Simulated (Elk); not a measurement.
Planning a run of Elk 11.2.3 (patched build) on CsI (Pm-3m). The input:

```
tasks
  0

xctype
  20

rgkmax
  8.5

gmaxvr
  18.0

lmaxapw
  10

lmaxo
  8

nxlo
  2

lorbcnd
  .true.

autolinengy
  .true.

tshift
  .false.

ngridk
  4 4 4

swidth
  0.0005

maxscl
  80

vkloff
  0.05 0.15 0.25

nempty
  10

sppath
  './'

avec
  8.6298122933 0.0000000000 0.0000000000
  0.0000000000 8.6298122933 0.0000000000
  0.0000000000 0.0000000000 8.6298122933

atoms
  2
  'Cs.in'
  1
  0.0000000000 0.0000000000 0.0000000000
  'I.in'
  1
  0.5000000000 0.5000000000 0.5000000000
```

```sh
OMP_NUM_THREADS=8 elk > log
```

How long will it take on 8 threads of Arm Neoverse V2, shared host, and how much memory?

It took 20 s; on shared hardware allow 10 s to 40 s. Peak host memory was 0.34 GiB.

[Paths, hosts, dates, memory and timing lines, banners, echoed tables and standing remarks are left out of the program output.]

[Logs are printed without paths, hosts, clocks, repeated set-up lines and the standing remarks that a program may print on its own settings, such as how far it seeks lower states.]

[Runs of the session that timed out or met a known fault of the program may be left out.]

[Hosts, paths, dates, database ids (printed as entryN), source tags and the programs' standing remarks are cut or masked in the printed files.]
